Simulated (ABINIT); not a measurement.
**CsI (Pm-3m): G0W0 with ABINIT, start to end**

How does a plane-wave GW calculation on CsI (Pm-3m) run from the first input to the gap?

Calculated with ABINIT 10.8.3; PBE and many-body steps on it, plane waves.

## Step 1: The structure

The structure is cubic, space group Pm-3m (No. 221). Conventional cell: a = 4.567 Å, b = 4.567 Å, c = 4.567 Å, α = 90.00°, β = 90.00°, γ = 90.00°. Nearest to Cs lie 8 I at 3.95 Å. Nearest to I lie 8 Cs at 3.95 Å. Farther neighbours and most contacts between anions are not listed.

The cell and positions come from the Crystallography Open Database and are kept as given unless a step says otherwise. Spin-orbit coupling is left out unless a step names it.

## Step 2: Ground state

This step: ABINIT 10.8.3; DFT, PBE, plane waves, norm-conserving pseudopotentials.

The ground-state density comes first.

File run.abi:

```
acell 3*1.0 Angstrom
rprim 
  4.566700000000 0.000000000000 0.000000000000
  0.000000000000 4.566700000000 0.000000000000
  0.000000000000 0.000000000000 4.566700000000
ntypat 2
znucl 55 53
natom 2
typat 1 2
xred 
  0.000000000000 0.000000000000 0.000000000000
  0.500000000000 0.500000000000 0.500000000000
pp_dirpath "pseudos"
pseudos "Cs.upf, I.upf"
ecut 31
ngkpt 4 4 4
nshiftk 1
shiftk 0 0 0
kptopt 1
chksymbreak 0
nband 13
occopt 1
tolvrs 1e-10
nstep 60
prtwf 0
optforces 0
optstress 0
indata_prefix "in"
outdata_prefix "out"
tmpdata_prefix "tmp"
```

The run is started by

```
OMP_NUM_THREADS=1 mpirun -n 4 abinit run.abi > log
```

Numbers of over 12 decimals in the logs are rounded to 6 here.

The program printed:

```text
.Version 10.8.3 of ABINIT. v10.8.2 released Aug 2026.

 Symmetries : space group Pm -3 m (#221); Bravais cP (primitive cubic)
================================================================================
 Values of the parameters that define the memory need of the present run
     intxc =       0    ionmov =       0      iscf =       7    lmnmax =       8
     lnmax =       8     mgfft =      45  mpssoang =       4    mqgrid =    3001
     natom =       2  nloc_mem =       1    nspden =       1   nspinor =       1
    nsppol =       1      nsym =      48    n1xccc =    2501    ntypat =       2
    occopt =       1   xclevel =       2
-    mband =          13        mffmem =           1         mkmem =           3
       mpw =        5320          nfft =       91125          nkpt =          10
================================================================================
  Rough estimation (10% accuracy) of disk space for files :
================================================================================

--------------------------------------------------------------------------------
------------- Echo of variables that govern the present computation ------------
--------------------------------------------------------------------------------
 -outvars: echo values of preprocessed input variables --------
            acell      1.8897261259E+00  1.8897261259E+00  1.8897261259E+00 Bohr

      chksymbreak           0
             ecut      3.10000000E+01 Hartree
-          fftalg         312

              ixc     -101130
              kpt      0.00000000E+00  0.00000000E+00  0.00000000E+00
                       2.50000000E-01  0.00000000E+00  0.00000000E+00
                       5.00000000E-01  0.00000000E+00  0.00000000E+00
                       2.50000000E-01  2.50000000E-01  0.00000000E+00
                       5.00000000E-01  2.50000000E-01  0.00000000E+00
                       5.00000000E-01  5.00000000E-01  0.00000000E+00
                       2.50000000E-01  2.50000000E-01  2.50000000E-01
                       5.00000000E-01  2.50000000E-01  2.50000000E-01
                       5.00000000E-01  5.00000000E-01  2.50000000E-01
                       5.00000000E-01  5.00000000E-01  5.00000000E-01
         kptrlatt        4    0    0      0    4    0      0    0    4
          kptrlen      3.45192492E+01
P           mkmem           3
            natom           2
            nband          13
            ngfft          45      45      45
             nkpt          10
            nstep          60
             nsym          48
           ntypat           2
              occ      2.000000  2.000000  2.000000  2.000000  2.000000  2.000000
                       2.000000  2.000000  0.000000  0.000000  0.000000  0.000000
                       0.000000
        optforces           0
        optstress           0
            prtwf           0
            rprim      4.5667000000E+00  0.0000000000E+00  0.0000000000E+00
                       0.0000000000E+00  4.5667000000E+00  0.0000000000E+00
[...]
spgroup         221

           tolvrs      1.00000000E-10

             xred      0.0000000000E+00  0.0000000000E+00  0.0000000000E+00
[...]
znucl       55.00000   53.00000

================================================================================

 chkinp: Checking input parameters for consistency.

================================================================================
== DATASET  1 ==================================================================
-   mpi_nproc: 4, omp_nthreads: 1 (-1 if OMP is not activated)

--- !DatasetInfo
iteration_state: {dtset: 1, }
dimensions: {natom: 2, nkpt: 10, mband: 13, nsppol: 1, nspinor: 1, nspden: 1, mpw: 5320, }
cutoff_energies: {ecut:  31.0, pawecutdg:  -1.0, }
electrons: {nelect:   1.60000000E+01, charge:   0.00000000E+00, occopt:   1.00000000E+00, tsmear:   1.00000000E-02, }

 Real(R)+Recip(G) space primitive vectors, cartesian coordinates (Bohr,Bohr^-1):
 R(1)=  8.6298123  0.0000000  0.0000000  G(1)=  0.1158774  0.0000000  0.0000000
 R(2)=  0.0000000  8.6298123  0.0000000  G(2)=  0.0000000  0.1158774  0.0000000
 R(3)=  0.0000000  0.0000000  8.6298123  G(3)=  0.0000000  0.0000000  0.1158774
 Unit cell volume ucvol=  6.4269371E+02 bohr^3
 Angles (23,13,12)=  9.00000000E+01  9.00000000E+01  9.00000000E+01 degrees

 getcut: wavevector=  0.0000  0.0000  0.0000  ngfft=  45  45  45
         ecut(hartree)=     31.000   => boxcut(ratio)=   2.03425

--- Pseudopotential description ------------------------------------------------
- Cs Generated using ONCVPSP code by D. R. Hamann
- 55.00000   9.00000  171031                  znucl, zion, pspdat
12 -101130 3 -1 2414                          pspcod,pspxc,lmax,lloc,mmax
     nproj     2     2     2     2
  pspatm : epsatm=   22.81663564
         --- l  ekb(1:nproj) -->
[...]
pspatm: atomic psp has been read  and splines computed

- I Generated using ONCVPSP code by D. R. Hamann
- 53.00000   7.00000  171031                  znucl, zion, pspdat
12 -101130 2 -1 1196                          pspcod,pspxc,lmax,lloc,mmax
     nproj     2     2     2     0
  pspatm : epsatm=   19.17056757
         --- l  ekb(1:nproj) -->
[...]
2    4.134838    0.711910
 pspatm: atomic psp has been read  and splines computed

   6.71795251E+02                                ecore*ucvol(ha*bohr**3)
--------------------------------------------------------------------------------

_setup2: Arith. and geom. avg. npw (full set) are    5296.047    5296.008

================================================================================

--- !BeginCycle
iteration_state: {dtset: 1, }
solver: {iscf: 7, nstep: 60, nline: 4, wfoptalg: 0, }
tolerances: {tolvrs: 1.00E-10, }

     iter   Etot(hartree)      deltaE(h)  residm     vres2
 ETOT  1  -36.409372414613    -3.641E+01 1.603E-02 7.945E+01
 ETOT  2  -36.426373695827    -1.700E-02 7.998E-04 2.697E+00
 ETOT  3  -36.426507158467    -1.335E-04 7.483E-04 2.923E-01
 ETOT  4  -36.426522400633    -1.524E-05 2.651E-04 9.044E-03
 ETOT  5  -36.426523025049    -6.244E-07 1.443E-04 1.939E-04
 ETOT  6  -36.426523056510    -3.146E-08 5.349E-05 7.819E-06
 ETOT  7  -36.426523059484    -2.973E-09 2.756E-05 1.104E-07
 ETOT  8  -36.426523059787    -3.034E-10 1.861E-05 4.914E-09
 ETOT  9  -36.426523059821    -3.380E-11 1.194E-05 2.615E-09
 ETOT 10  -36.426523059825    -4.633E-12 2.165E-05 1.860E-10
 ETOT 11  -36.426523059826    -9.877E-13 1.420E-05 8.099E-11

 At SCF step   11       vres2   =  8.10E-11 < tolvrs=  1.00E-10 =>converged.

--- !ResultsGS
iteration_state: {dtset: 1, }
comment   : Summary of ground state results
lattice_vectors:
- [  8.6298123,   0.0000000,   0.0000000, ]
- [  0.0000000,   8.6298123,   0.0000000, ]
- [  0.0000000,   0.0000000,   8.6298123, ]
lattice_lengths: [   8.62981,    8.62981,    8.62981, ]
lattice_angles: [ 90.000,  90.000,  90.000, ] # degrees, (23, 13, 12)
lattice_volume:   6.4269371E+02
convergence: {deltae: -9.877E-13, res2:  8.099E-11, residm:  1.420E-05, diffor:  0.000E+00, }
etotal    :  -3.64265231E+01
entropy   :   0.00000000E+00
fermie    :   5.05862538E-02
cartesian_stress_tensor: null
pressure_GPa: null
xred      :
- [  0.0000E+00,   0.0000E+00,   0.0000E+00, Cs]
- [  5.0000E-01,   5.0000E-01,   5.0000E-01,  I]
cartesian_forces: null
force_length_stats: {min: null, max: null, mean: null, }

 Integrated electronic density in atomic spheres:
 ------------------------------------------------
 Atom  Sphere_radius  Integrated_density
    1        2.00000          4.46203383
    2        2.00000          2.89347394
================================================================================

 ----iterations are completed or convergence reached----

 Mean square residual over all n,k,spin=   13.438E-08; max=  14.201E-06
 reduced coordinates (array xred) for    2 atoms
       0.000000000000      0.000000000000      0.000000000000
       0.500000000000      0.500000000000      0.500000000000
 rms dE/dt=  0.0000E+00; max dE/dt=  0.0000E+00; dE/dt below (all hartree)
    1       0.000000000000      0.000000000000      0.000000000000
    2       0.000000000000      0.000000000000      0.000000000000

 cartesian coordinates (angstrom) at end:
    1      0.000000     0.000000     0.000000
    2      2.283350     2.283350     2.283350
 length scales=  1.889726125908  1.889726125908  1.889726125908 bohr
              =  1.000000000000  1.000000000000  1.000000000000 angstroms
 prteigrs : about to open file out_EIG
 Fermi (or HOMO) energy (hartree) =   0.05059   Average Vxc (hartree)=  -0.28714
 Eigenvalues (hartree) for nkpt=  10  k points:
 kpt#   1, nband= 13, wtk=  0.01563, kpt=  0.0000  0.0000  0.0000 (reduced coord)
  -0.69853   -0.34094   -0.20967   -0.20967   -0.20967    0.04743    0.04743    0.04743
   0.19327    0.20470    0.20470    0.33663    0.33663
 prteigrs : prtvol=0 or 1, do not print more k-points.

--- !EnergyTerms
iteration_state     : {dtset: 1, }
comment             : Components of total free energy in Hartree
kinetic             :  8.35023050457755E+00
hartree             :  4.04658032339106E+00
xc                  : -1.09038197485022E+01
Ewald energy        : -2.72249608835930E+01
psp_core            :  1.04528057630012E+00
local_psp           : -1.69333589350846E+01
non_local_psp       :  5.19352510308476E+00
total_energy        : -3.64265230598264E+01
total_energy_eV     : -9.91216188579069E+02
band_energy         : -3.19734720522996E+00

== END DATASET(S) ==============================================================
================================================================================

 -outvars: echo values of variables after computation  --------
           etotal     -3.6426523060E+01
            nband          13
             nkpt          10
          spgroup         221
 [... the other variables as echoed above ...]

 Calculation completed.
```

Run time: 11 s. Hardware: 4 MPI ranks of Arm Neoverse V1, shared host; peak memory 0.31 GiB.

This step gave:

```
total energy               : -991.2162 eV
gap                        : 3.883 eV
k of the valence top       : 0.5, 0.5, 0
k of the conduction bottom : 0, 0, 0
least direct gap           : 3.969 eV
```

The gap is indirect, with the least direct gap 0.09 eV higher.

## Step 3: Empty states on the mesh, 4×4×4 mesh, 210 bands

The sums over transitions need many empty states on a uniform mesh; this step solves for them.

run.abi, as its differences from that of step 2:

```diff
@@ -20,9 +20,10 @@
 chksymbreak 0
-nband 13
-occopt 1
-tolvrs 1e-10
+iscf -2
+irdden 1
+istwfk *1
+nband 210
+nbdbuf 18
+tolwfr 1e-09
 nstep 60
-prtwf 0
-optforces 0
-optstress 0
+prtvol 0
 indata_prefix "in"
```

The program printed:

```text
.Version 10.8.3 of ABINIT. v10.8.2 released Aug 2026.

 Symmetries : space group Pm -3 m (#221); Bravais cP (primitive cubic)
[... echo of the input left out ...]
== DATASET  1 ==================================================================
-   mpi_nproc: 4, omp_nthreads: 1 (-1 if OMP is not activated)

--- !DatasetInfo
iteration_state: {dtset: 1, }
dimensions: {natom: 2, nkpt: 10, mband: 210, nsppol: 1, nspinor: 1, nspden: 1, mpw: 5400, }
cutoff_energies: {ecut:  31.0, pawecutdg:  -1.0, }
electrons: {nelect:   1.60000000E+01, charge:   0.00000000E+00, occopt:   1.00000000E+00, tsmear:   1.00000000E-02, }

 Real(R)+Recip(G) space primitive vectors, cartesian coordinates (Bohr,Bohr^-1):
 R(1)=  8.6298123  0.0000000  0.0000000  G(1)=  0.1158774  0.0000000  0.0000000
 R(2)=  0.0000000  8.6298123  0.0000000  G(2)=  0.0000000  0.1158774  0.0000000
 R(3)=  0.0000000  0.0000000  8.6298123  G(3)=  0.0000000  0.0000000  0.1158774
 Unit cell volume ucvol=  6.4269371E+02 bohr^3
 Angles (23,13,12)=  9.00000000E+01  9.00000000E+01  9.00000000E+01 degrees

 getcut: wavevector=  0.0000  0.0000  0.0000  ngfft=  45  45  45
         ecut(hartree)=     31.000   => boxcut(ratio)=   2.03425

--- Pseudopotential description ------------------------------------------------
- Cs Generated using ONCVPSP code by D. R. Hamann
- 55.00000   9.00000  171031                  znucl, zion, pspdat
12 -101130 3 -1 2414                          pspcod,pspxc,lmax,lloc,mmax
     nproj     2     2     2     2
  pspatm : epsatm=   22.81663564
         --- l  ekb(1:nproj) -->
             0    6.176104    0.756334
             1    6.263084    0.786397
             2    3.737592    0.906929
[...]
pspatm: atomic psp has been read  and splines computed

- I Generated using ONCVPSP code by D. R. Hamann
- 53.00000   7.00000  171031                  znucl, zion, pspdat
12 -101130 2 -1 1196                          pspcod,pspxc,lmax,lloc,mmax
     nproj     2     2     2     0
  pspatm : epsatm=   19.17056757
         --- l  ekb(1:nproj) -->
[...]
pspatm: atomic psp has been read  and splines computed

--------------------------------------------------------------------------------

================================================================================
 prteigrs : about to open file out_EIG
 Non-SCF case, kpt    1 (  0.00000  0.00000  0.00000), residuals and eigenvalues=
  9.91E-10  1.41E-10  1.53E-10  2.74E-10  3.89E-10  2.80E-10  3.47E-10  6.51E-10
  4.16E-10  1.21E-10  5.28E-10  1.07E-10  1.69E-10  3.06E-10  8.13E-11  2.56E-10
  2.08E-10  4.82E-10  9.23E-10  8.77E-11  2.37E-10  4.27E-10  1.81E-10  3.07E-10
[...]
1.26E-04  2.85E-04
 -6.9853E-01 -3.4094E-01 -2.0967E-01 -2.0967E-01 -2.0967E-01  4.7430E-02
  4.7430E-02  4.7430E-02  1.9327E-01  2.0470E-01  2.0470E-01  3.3663E-01
  3.3663E-01  3.3663E-01  4.2726E-01  4.2726E-01  4.7388E-01  4.7388E-01
[...]
3.3287E+00  3.3289E+00  3.3364E+00  3.3367E+00  3.3374E+00  3.3421E+00
  3.3524E+00  3.3535E+00  3.3598E+00  3.3620E+00  3.3625E+00  3.3638E+00
 prteigrs : prtvol=0 or 1, do not print more k-points.

--- !ResultsGS
iteration_state: {dtset: 1, }
comment   : Summary of ground state results
lattice_vectors:
- [  8.6298123,   0.0000000,   0.0000000, ]
- [  0.0000000,   8.6298123,   0.0000000, ]
- [  0.0000000,   0.0000000,   8.6298123, ]
lattice_lengths: [   8.62981,    8.62981,    8.62981, ]
lattice_angles: [ 90.000,  90.000,  90.000, ] # degrees, (23, 13, 12)
lattice_volume:   6.4269371E+02
convergence: {deltae:  0.000E+00, res2:  0.000E+00, residm:  9.994E-10, diffor:  0.000E+00, }
etotal    :  -3.64265231E+01
entropy   :   0.00000000E+00
fermie    :   5.05862538E-02
cartesian_stress_tensor: null
pressure_GPa: null
xred      :
- [  0.0000E+00,   0.0000E+00,   0.0000E+00, Cs]
- [  5.0000E-01,   5.0000E-01,   5.0000E-01,  I]
cartesian_forces: null
force_length_stats: {min: null, max: null, mean: null, }

 Integrated electronic density in atomic spheres:
 ------------------------------------------------
 Atom  Sphere_radius  Integrated_density
[...]
================================================================================

 ----iterations are completed or convergence reached----

 Mean square residual over all n,k,spin=   42.653E-11; max=  99.944E-11
 reduced coordinates (array xred) for    2 atoms
       0.000000000000      0.000000000000      0.000000000000
       0.500000000000      0.500000000000      0.500000000000

 cartesian coordinates (angstrom) at end:
    1      0.000000     0.000000     0.000000
    2      2.283350     2.283350     2.283350
 length scales=  1.889726125908  1.889726125908  1.889726125908 bohr
              =  1.000000000000  1.000000000000  1.000000000000 angstroms
 prteigrs : about to open file out_EIG
 Eigenvalues (hartree) for nkpt=  10  k points:
 kpt#   1, nband=210, wtk=  0.01563, kpt=  0.0000  0.0000  0.0000 (reduced coord)
[...]
3.18926    3.18926    3.26591    3.26591    3.26591    3.32865    3.32871    3.32891
   3.33641    3.33670    3.33741    3.34213    3.35242    3.35349    3.35979    3.36196
   3.36250    3.36382
 prteigrs : prtvol=0 or 1, do not print more k-points.

== END DATASET(S) ==============================================================
================================================================================

 -outvars: echo values of variables after computation  --------
            nband         210
             nkpt          10
          spgroup         221
 [... the other variables as echoed above ...]

 Calculation completed.
```

It took 2.4 min on 4 MPI ranks; peak memory 0.49 GiB.

Numbers from this step:

| Property | Result |
| --- | --- |
| gap | 3.883 eV |
| k of the valence top | 0.5, 0.5, 0 |
| k of the conduction bottom | 0, 0, 0 |
| least direct gap | 3.969 eV |
| k points computed | 10 |
| lowest point of the top converged band, above the valence top | 82.4663 eV |

On this mesh the gap is 3.883 eV.

## Step 4: Screening, 4×4×4 mesh, 192 bands, screening to 149.7 eV

The RPA dielectric matrix is built and inverted for each q.

This step: RPA screening on PBE, plane waves, norm-conserving pseudopotentials.

run.abi, as its differences from that of step 3:

```diff
@@ -20,10 +20,11 @@
 chksymbreak 0
-iscf -2
-irdden 1
 istwfk *1
-nband 210
-nbdbuf 18
-tolwfr 1e-09
-nstep 60
-prtvol 0
+occopt 1
+irdwfk 1
+optdriver 3
+nband 192
+ecuteps 5.5
+inclvkb 2
+awtr 1
+symchi 1
 indata_prefix "in"
```

The program printed:

```text
.Version 10.8.3 of ABINIT. v10.8.2 released Aug 2026.

 Symmetries : space group Pm -3 m (#221); Bravais cP (primitive cubic)
[... echo of the input left out ...]
== DATASET  1 ==================================================================
-   mpi_nproc: 4, omp_nthreads: 1 (-1 if OMP is not activated)

--- !DatasetInfo
iteration_state: {dtset: 1, }
dimensions: {natom: 2, nkpt: 10, mband: 192, nsppol: 1, nspinor: 1, nspden: 1, mpw: 5400, }
cutoff_energies: {ecut:  31.0, pawecutdg:  -1.0, }
electrons: {nelect:   1.60000000E+01, charge:   0.00000000E+00, occopt:   1.00000000E+00, tsmear:   1.00000000E-02, }

 SCREENING: Calculation of the susceptibility and dielectric matrices

 Based on a program developped by R.W. Godby, V. Olevano, G. Onida, and L. Reining.
 Incorporated in ABINIT by V. Olevano, G.-M. Rignanese, and M. Torrent.
.Using double precision arithmetic ; gwpc =  8

[... cell and pseudopotentials left out ...]
--------------------------------------------------------------------------------

 ==== K-mesh for the wavefunctions ====
 Number of points in the irreducible wedge :    10
[... list of points left out ...]
 Together with 48 symmetry operations and time-reversal symmetry
 yields    64 points in the full Brillouin Zone.

 ==== Q-mesh for the screening function ====
 Number of points in the irreducible wedge :    10
[... list of points left out ...]
 Together with 48 symmetry operations and time-reversal symmetry
 yields    64 points in the full Brillouin Zone.

 setmesh: FFT mesh size selected  =    32x   32x   32
          total number of points  =        32768

 vcoul_init : cutoff-mode = AUXILIARY_FUNCTION
 q-points for optical limit:   1
     1)      0.000010    0.000020    0.000030

- screening: taking advantage of time-reversal symmetry
- Maximum band index for partially occupied states nbvw = 8
- Remaining bands to be divided among processors   nbcw = 184
- Number of bands treated by each node ~46

 Number of electrons calculated from density =   16.0000; Expected =   16.0000
 average of density, n =  0.024895
 r_s =    2.1245
 omega_plasma =   15.2200 [eV]

 calculating chi0 at frequencies [eV] :
  1    0.000000E+00    0.000000E+00
  2    0.000000E+00    1.521996E+01

--------------------------------------------------------------------------------
  q-point number  1        q = ( 0.000000, 0.000000, 0.000000) [r.l.u.]
--------------------------------------------------------------------------------
[... chi0 elements left out ...]
 For q-point:  0.000010 0.000020 0.000030
  dielectric constant =   3.1234
  dielectric constant without local fields =   3.8026

  Average fulfillment of the sum rule on Im[epsilon] for q-point    1 :     97.17  [%]
[... wings left out ...]
  q-point number  2        q = ( 0.250000, 0.000000, 0.000000) [r.l.u.]
--------------------------------------------------------------------------------
[... chi0 elements left out ...]
  Average fulfillment of the sum rule on Im[epsilon] for q-point    2 :    105.80  [%]

 [... 8 further q-points ...]
```

Run time: 81 s. Hardware: 4 MPI ranks; peak memory 1.7 GiB; 5.4 min of CPU time.

Numbers from this step:

```yaml
eps_infinity_with_local_fields_on_this_mesh_along_the_program_s_q_direction: 3.123
the_same_without_local_fields: 3.803
plasma_frequency: 15.22 eV
plane_waves_in_the_screening_matrix: 389
```

Local fields lower ε∞ by 18 %.

(Continued in part 2 of 2.)

[Paths, hosts, dates, memory and timing lines, banners, echoed tables and standing remarks are left out of the program output.]

[Logs are printed without paths, hosts, clocks, repeated set-up lines and the standing remarks that a program may print on its own settings, such as how far it seeks lower states.]

[Runs of the session that timed out or met a known fault of the program may be left out.]

[Hosts, paths, dates, database ids (printed as entryN), source tags and the programs' standing remarks are cut or masked in the printed files.]

[G0W0 gaps are taken among the corrected bands and points alone; a level outside them can change the order at an edge.]

[Where the unnamed code stands beside ABINIT at settings called matched, ABINIT's density can come from a denser mesh and the files from another edition; pairs whose starting gaps differed by over 0.03 eV were left out, so agreement reads better than it is.]
